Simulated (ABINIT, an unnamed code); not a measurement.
# Excitons of BeS (F-43m): kernels and approximations, part 3 of 3

Aim: the absorption spectrum of BeS (F-43m) with electron-hole interaction, and what each part of the kernel does.

ABINIT 10.8.3.22 (patched build) and the unnamed code; PBE and many-body steps on it, plane waves. Known limits of the many-body steps: not at the basis limit; coarse k mesh; bindings not settled in the k mesh.

So far. Step 9 (Dielectric constant by perturbation theory): The field response gives a mean ε∞ of 5.27, which the model screening below takes as its input. Step 11 (Empty states on the mesh, 6×6×6 mesh, 19 bands): On this mesh the gap is 3.199 eV.

The database entry behind the starting cell differs from later determinations by our own check (0.1 to 0.3 % short, probably kX units), so it need not match the best structure at ambient conditions.

### Step 12. Denser, shifted k mesh (6×6×6)

This step: Bethe-Salpeter equation on PBE with a scissors shift, plane waves, norm-conserving pseudopotentials.

Contents of run.abi:

```
acell 3*1.0 Angstrom
rprim 
  0.000000000000 2.425000000000 2.425000000000
  2.425000000000 -0.000000000000 2.425000000000
  2.425000000000 2.425000000000 -0.000000000000
ntypat 2
znucl 4 16
natom 2
typat 1 2
xred 
  0.000000000000 0.000000000000 0.000000000000
  0.250000000000 0.250000000000 0.250000000000
pp_dirpath "pseudos"
pseudos "Be.upf, S.upf"
ecut 38
ngkpt 6 6 6
nshiftk 1
shiftk 0.11 0.21 0.31
kptopt 3
chksymbreak 0
istwfk *1
occopt 1
irdwfk 1
optdriver 99
bs_calctype 1
mbpt_sciss 1.258 eV
bs_loband 3
nband 9
bs_exchange_term 1
bs_coulomb_term 21
bs_coupling 0
bs_algorithm 2
bs_freq_mesh 0 13 0.1 eV
zcut 0.15 eV
ecuteps 3
ecutwfn 19
inclvkb 2
mdf_epsinf 5.27
irdden 1
bs_haydock_niter 300
bs_haydock_tol -0.02 0
indata_prefix "in"
outdata_prefix "out"
tmpdata_prefix "tmp"
```

Started as:

```sh
$ abinit run.abi > log
```

Numbers of over 12 decimals in the logs are rounded to 6 here.

The program printed:

```text
.Version 10.8.3.22 of ABINIT. v10.8.2 released Aug 2026.

 Symmetries : space group F-4 3 m (#216); Bravais cF (face-center cubic)
[... echo of the input left out ...]
== DATASET  1 ==================================================================
-   mpi_nproc: 1, omp_nthreads: -1 (-1 if OMP is not activated)

--- !DatasetInfo
iteration_state: {dtset: 1, }
dimensions: {natom: 2, nkpt: 216, mband: 9, nsppol: 1, nspinor: 1, nspden: 1, mpw: 771, }
cutoff_energies: {ecut:  19.0, pawecutdg:  -1.0, }
[...]
0.1000   5.5675   0.0026   4.9040   0.0016   5.3875   0.0023
   0.2000   5.5701   0.0052   4.9056   0.0032   5.3898   0.0046
[...]
0.8000   5.6227   0.0213   4.9376   0.0129   5.4366   0.0190
   0.9000   5.6379   0.0242   4.9468   0.0146   5.4500   0.0215

== END DATASET(S) ==============================================================
================================================================================

 -outvars: echo values of variables after computation  --------
           etotal      0.0000000000E+00
            nband           9
             nkpt         216
          spgroup         216
 [... the other variables as echoed above ...]

 Calculation completed.
```

This step gave:

- direct gap of the transition levels: 6.884 eV
- transitions in the window: 2592
- Coulomb term of one mesh cell: 0.4232 eV

### Step 13. Empty states on the mesh, 8×8×8 mesh, 19 bands

This step: DFT, PBE, plane waves, norm-conserving pseudopotentials.

Contents of run.abi:

```
acell 3*1.0 Angstrom
rprim 
  0.000000000000 2.425000000000 2.425000000000
  2.425000000000 -0.000000000000 2.425000000000
  2.425000000000 2.425000000000 -0.000000000000
ntypat 2
znucl 4 16
natom 2
typat 1 2
xred 
  0.000000000000 0.000000000000 0.000000000000
  0.250000000000 0.250000000000 0.250000000000
pp_dirpath "pseudos"
pseudos "Be.upf, S.upf"
ecut 38
ngkpt 8 8 8
nshiftk 1
shiftk 0.11 0.21 0.31
kptopt 3
chksymbreak 0
iscf -2
irdden 1
istwfk *1
nband 19
nbdbuf 4
tolwfr 1e-09
nstep 60
prtvol 0
indata_prefix "in"
outdata_prefix "out"
tmpdata_prefix "tmp"
```

Started as:

```sh
$ abinit run.abi > log
```

The program printed:

```text
.Version 10.8.3.22 of ABINIT. v10.8.2 released Aug 2026.

 Symmetries : space group F-4 3 m (#216); Bravais cF (face-center cubic)
[... echo of the input left out ...]
== DATASET  1 ==================================================================
-   mpi_nproc: 1, omp_nthreads: -1 (-1 if OMP is not activated)

--- !DatasetInfo
iteration_state: {dtset: 1, }
dimensions: {natom: 2, nkpt: 512, mband: 19, nsppol: 1, nspinor: 1, nspden: 1, mpw: 2175, }
cutoff_energies: {ecut:  38.0, pawecutdg:  -1.0, }
[...]
-3.49631   -0.36213    0.13730    0.13908    0.13999    0.34709    0.34982    0.35059
   0.36120    0.60058    0.60509    0.68909    0.75008    0.75032    0.75505    0.94295
   1.18360    1.18448    1.18849
 prteigrs : prtvol=0 or 1, do not print more k-points.

== END DATASET(S) ==============================================================
================================================================================

 -outvars: echo values of variables after computation  --------
            nband          19
             nkpt         512
          spgroup         216
 [... the other variables as echoed above ...]

 Calculation completed.
```

Numbers from this step:

- gap: 3.162 eV
- k of the valence top: 0.0138, 0.0263, 0.0388
- k of the conduction bottom: 0.0138, -0.4737, -0.4612
- least direct gap: 5.635 eV
- k points computed: 512
- lowest point of the top converged band, above the valence top: 16.74 eV

On this mesh the gap is 3.162 eV.

### Step 14. Denser, shifted k mesh (8×8×8)

This step: Bethe-Salpeter equation on PBE with a scissors shift, plane waves, norm-conserving pseudopotentials.

run.abi, as its differences from that of step 13:

```diff
@@ -20,10 +20,23 @@
 chksymbreak 0
-iscf -2
+istwfk *1
+occopt 1
+irdwfk 1
+optdriver 99
+bs_calctype 1
+mbpt_sciss 1.258 eV
+bs_loband 3
+nband 9
+bs_exchange_term 1
+bs_coulomb_term 21
+bs_coupling 0
+bs_algorithm 2
+bs_freq_mesh 0 13 0.1 eV
+zcut 0.15 eV
+ecuteps 3
+ecutwfn 19
+inclvkb 2
+mdf_epsinf 5.27
 irdden 1
-istwfk *1
-nband 19
-nbdbuf 4
-tolwfr 1e-09
-nstep 60
-prtvol 0
+bs_haydock_niter 300
+bs_haydock_tol -0.02 0
 indata_prefix "in"
```

Started as:

```sh
$ abinit run.abi > log
```

The program printed:

```text
.Version 10.8.3.22 of ABINIT. v10.8.2 released Aug 2026.

 Symmetries : space group F-4 3 m (#216); Bravais cF (face-center cubic)
[... echo of the input left out ...]
== DATASET  1 ==================================================================
-   mpi_nproc: 1, omp_nthreads: -1 (-1 if OMP is not activated)

--- !DatasetInfo
iteration_state: {dtset: 1, }
dimensions: {natom: 2, nkpt: 512, mband: 9, nsppol: 1, nspinor: 1, nspden: 1, mpw: 772, }
cutoff_energies: {ecut:  19.0, pawecutdg:  -1.0, }
[...]
0.1000   5.5100   0.0025   4.8586   0.0015   5.3309   0.0022
   0.2000   5.5125   0.0051   4.8602   0.0031   5.3332   0.0045
[...]
0.8000   5.5637   0.0208   4.8914   0.0126   5.3786   0.0184
   0.9000   5.5784   0.0235   4.9004   0.0143   5.3917   0.0209

== END DATASET(S) ==============================================================
================================================================================

 -outvars: echo values of variables after computation  --------
           etotal      0.0000000000E+00
            nband           9
             nkpt         512
          spgroup         216
 [... the other variables as echoed above ...]

 Calculation completed.
```

This step gave:

| Item | Value |
| --- | --- |
| direct gap of the transition levels | 6.894 eV |
| transitions in the window | 6144 |
| Coulomb term of one mesh cell | 0.3174 eV |

Mean over the three Cartesian directions of q; broadening 0.15 eV; transition window only. Limits: finite bands, cutoff and mesh; exciton not shown settled in the k mesh. Table of ε₂ by photon energy; read off at these points:

```
photon energy (eV)     BSE  no electron-hole interaction  Kohn-Sham, no shift
              0.00       0                             0                    0
              0.50  0.0113                        0.0078               0.0128
              1.00  0.0234                        0.0159               0.0263
              1.50  0.0368                        0.0248               0.0416
              2.00  0.0525                        0.0349                 0.06
              2.50  0.0723                        0.0468               0.0834
              3.00  0.0982                        0.0615                0.115
              3.50   0.134                        0.0804                0.161
              4.00   0.188                         0.106                0.234
              4.50   0.277                         0.142                0.367
              5.00   0.440                         0.198                0.671
              5.50   0.812                         0.293                 2.01
              6.00    2.10                         0.483                 9.10
              6.50    16.9                          1.02                 15.2
              6.70    24.6                          1.67                 17.3
              6.90    21.5                          3.54                 19.5
              7.00      20                          5.14                 19.3
              7.50    15.2                          11.9                 12.5
              8.00    7.85                          17.8                 10.8
              8.20    6.61                          19.7                 11.0
              8.50    8.44                          12.8                 10.1
              9.00    6.36                          12.6                 7.10
              9.50    5.79                          10.9                 4.19
             10.00    4.27                          8.58                 2.86
             10.50    2.82                          5.43                 2.47
             11.00    2.22                          3.43                 2.56
             11.50    2.16                          2.55                 1.94
             12.00    2.22                          2.52                 1.55
             12.50    1.74                          2.28                 1.31
             13.00    1.53                          1.81                0.930
```

### Step 15. First band above the last

run.abi, as its differences from that of step 14:

```diff
@@ -15,6 +15,6 @@
 ecut 38
-ngkpt 8 8 8
+ngkpt 4 4 4
 nshiftk 1
-shiftk 0.11 0.21 0.31
-kptopt 3
+shiftk 0 0 0
+kptopt 1
 chksymbreak 0
@@ -26,17 +26,14 @@
 mbpt_sciss 1.258 eV
-bs_loband 3
-nband 9
+bs_loband 8
+nband 7
 bs_exchange_term 1
-bs_coulomb_term 21
+bs_coulomb_term 11
 bs_coupling 0
-bs_algorithm 2
-bs_freq_mesh 0 13 0.1 eV
+bs_algorithm 1
+bs_freq_mesh 0 10 0.1 eV
 zcut 0.15 eV
-ecuteps 3
+ecuteps 4
 ecutwfn 19
 inclvkb 2
-mdf_epsinf 5.27
-irdden 1
-bs_haydock_niter 300
-bs_haydock_tol -0.02 0
+irdscr 1
 indata_prefix "in"
```

Started as:

```sh
$ abinit run.abi > log
```

The program printed:

```text
.Version 10.8.3.22 of ABINIT. v10.8.2 released Aug 2026.

 Symmetries : space group F-4 3 m (#216); Bravais cF (face-center cubic)
================================================================================
 Values of the parameters that define the memory need of the present run
     intxc =       0    ionmov =       0      iscf =       7    lmnmax =       6
     lnmax =       6     mgfft =      27  mpssoang =       3    mqgrid =    3001
     natom =       2  nloc_mem =       1    nspden =       1   nspinor =       1
    nsppol =       1      nsym =      24    n1xccc =    2501    ntypat =       2
    occopt =       1   xclevel =       2
-    mband =           7        mffmem =           1         mkmem =           8
       mpw =         778          nfft =       19683          nkpt =           8
================================================================================
  Rough estimation (10% accuracy) of disk space for files :
================================================================================

--------------------------------------------------------------------------------
------------- Echo of variables that govern the present computation ------------
--------------------------------------------------------------------------------
 -outvars: echo values of preprocessed input variables --------
            acell      1.8897261259E+00  1.8897261259E+00  1.8897261259E+00 Bohr

     bs_algorithm           1
     bs_freq_mesh      0.00000000E+00  3.67493222E-01  3.67493222E-03 Hartree
        bs_loband           8
      chksymbreak           0
             ecut      1.90000000E+01 Hartree
          ecuteps      4.00000000E+00 Hartree
          ecutwfn      1.90000000E+01 Hartree
-          fftalg         112
           irdscr           1
[...]
8)    -2.50000000E-01  5.00000000E-01  2.50000000E-01       0.09375

 Together with 24 symmetry operations and time-reversal symmetry
 yields    64 points in the full Brillouin Zone.

 vcoul_init : cutoff-mode = AUXILIARY_FUNCTION
 q-points for optical limit:   1
     1)      0.000010    0.000020    0.000030
 setmesh: FFT mesh size selected  =    20x   20x   20
          total number of points  =         8000

 ==== Fundamental parameters for the solution of the Bethe-Salpeter equation: ====
 Algorithm: Direct diagonalization.
 Dimension of the v, W matrices,  npweps  = 65
 Cutoff for the wavefunctions,    npwwfn  = 749
 Number of k-points in the IBZ,   nkibz   = 8
 Highest empty band included,     nband   = 7
 === Spin UP ===
 Number of resonant transitions          0
 Lowest occupied state                   8
 Highest occupied state                  5
 Lowest unoccupied state                 6
 Highest unoccupied state                7
 Minimum frequency [eV]           Emin    =   0.00
 Maximum frequency [eV]           Emax    =  10.00
 Frequency step [eV]              dE      =   0.10
 Lorentzian broadening [eV]       eta     =   0.15
 RPA L0 with KS energies and KS wavefunctions
 Scissors operator energy [eV] =          1.26
 Local fields effects (v term) included
 Excitonic effects (W term) included
 Full W_GG' included
 W is read from an external SCR file
 Resonant-only calculation (Hermitian case)

 Calculating epsilon_Macro(q-->0,w), along the following directions:
 q = (  0.842171  0.000000  0.000000) [r.l.u.]
 q = (  0.000000  0.842171  0.000000) [r.l.u.]
 q = (  0.000000  0.000000  0.842171) [r.l.u.]
 q = (  0.000000  0.729341  0.729341) [r.l.u.]
 q = (  0.729341  0.000000  0.729341) [r.l.u.]
 q = (  0.729341  0.729341  0.000000) [r.l.u.]
 Number of electrons calculated from density =    9.9902; Expected =   10.0000
 average of density, n =  0.051905
 r_s =    1.6630
 omega_plasma =   21.9766 [eV]

. Writing resonant excitonic Hamiltonian on file out_BSR; file size=   0.00 [Gb].

--- !ERROR
message: |
    Wrong number of transitions: my_hsize= 0

--- from the log ---
Wrong number of transitions: my_hsize= 0
```

The run stopped with an error.

The program's words: Wrong number of transitions: my_hsize= 0

The fault put into this input: a window without a filled band.

### Step 16. The runs together

```
                                   run   mesh  transitions  broadening (eV)  direct gap (eV)  lowest state (eV)  binding (eV)  mesh cell's term (eV)  tallest peak (eV)  height
                              excitons  4×4×4          768             0.15            6.923              6.268         0.654                  0.584               6.30    43.9
            triplet (no exchange term)  4×4×4          768             0.15            6.923              6.130         0.792                  0.584                  -       -
                   beyond Tamm-Dancoff  4×4×4          768             0.15            6.923              6.270         0.653                  0.584               6.30    42.8
RPA with local fields (no direct term)  4×4×4          768             0.15            6.923                  -             -                      -               8.00    24.1
                       model screening  4×4×4          768             0.15            6.923                  -             -                  0.635               6.30    34.8
        denser, shifted k mesh (6×6×6)  6×6×6         2592             0.15            6.884                  -             -                  0.423               6.60    26.1
        denser, shifted k mesh (8×8×8)  8×8×8         6144             0.15            6.894                  -             -                  0.317               6.70    24.6
```

### Step 17. Summary of results

```json
{
 "excitons": "lowest state 6.268 eV (not settled in the k mesh)",
 "triplet (no exchange term)": "lowest state 6.130 eV (not settled in the k mesh)",
 "beyond Tamm-Dancoff": "lowest state 6.270 eV (not settled in the k mesh)",
 "RPA with local fields (no direct term)": "tallest peak 8.0 eV",
 "model screening": "tallest peak 6.3 eV",
 "denser, shifted k mesh (6×6×6)": "tallest peak 6.6 eV",
 "denser, shifted k mesh (8×8×8)": "tallest peak 6.7 eV"
}
```

On the 4×4×4 mesh the lowest exciton lies at 6.268 eV, 0.654 eV below the direct gap; one cell of the mesh carries a screened Coulomb term of 0.58 eV, so this binding is not shown settled. The rigid shift leaves the direct gap −0.31 eV from the G0W0 value, so all exciton energies with it are off by about as much; bindings are little touched. Triplet (no exchange term), against «excitons (4×4×4)»: the lowest state moves by −0.138 eV (keys changed: bs_exchange_term and bs_freq_mesh). Triplets are dark. Beyond Tamm-Dancoff, against «excitons (4×4×4)»: the lowest state stays within 0.01 eV (keys changed: bs_coupling and bs_freq_mesh). RPA with local fields (no direct term), against «excitons (4×4×4)»: the tallest peak goes from 6.30 eV to 8.00 eV (keys changed: bs_coulomb_term, bs_algorithm, bs_haydock_niter and bs_haydock_tol). Model screening, against «excitons (4×4×4)»: the tallest peak stays (keys changed: bs_coulomb_term, bs_algorithm, irdscr, mdf_epsinf, irdden, bs_haydock_niter and bs_haydock_tol). Denser, shifted k mesh (6×6×6), against «model screening (4×4×4)»: the tallest peak goes from 6.30 eV to 6.60 eV (keys changed: ngkpt, shiftk, kptopt and ecuteps). Denser, shifted k mesh (8×8×8), against «denser, shifted k mesh (6×6×6)»: the tallest peak goes from 6.60 eV to 6.70 eV (keys changed: ngkpt). For «beyond Tamm-Dancoff» the program prints the energy to 0.01 eV alone, so further digits and smaller shifts mean nothing. A rigid shift treats all transitions alike. In the G0W0 table the openings from the upper filled bands to the empty bands at the same k run from +1.48 to +1.78 eV (median +1.78), where the shift is +1.26 eV, so peaks stand off by such differences. Lines within a few meV of each other can be one level split by numerical noise, or distinct levels. Screening is static and electronic alone, and only transitions inside the band window count. The 4×4×4 mesh is coarse for this cell, which bears on the long-range parts of exchange and screening.

[Paths, hosts, dates, memory and timing lines, banners, echoed tables and standing remarks are left out of the program output.]

[Logs are printed without paths, hosts, clocks, repeated set-up lines and the standing remarks that a program may print on its own settings, such as how far it seeks lower states.]

[Runs of the session that timed out or met a known fault of the program may be left out.]

[Hosts, paths, dates, database ids (printed as entryN), source tags and the programs' standing remarks are cut or masked in the printed files.]

[G0W0 gaps are taken among the corrected bands and points alone; a level outside them can change the order at an edge.]

[Where the unnamed code stands beside ABINIT at settings called matched, ABINIT's density can come from a denser mesh and the files from another edition; pairs whose starting gaps differed by over 0.03 eV were left out, so agreement reads better than it is.]
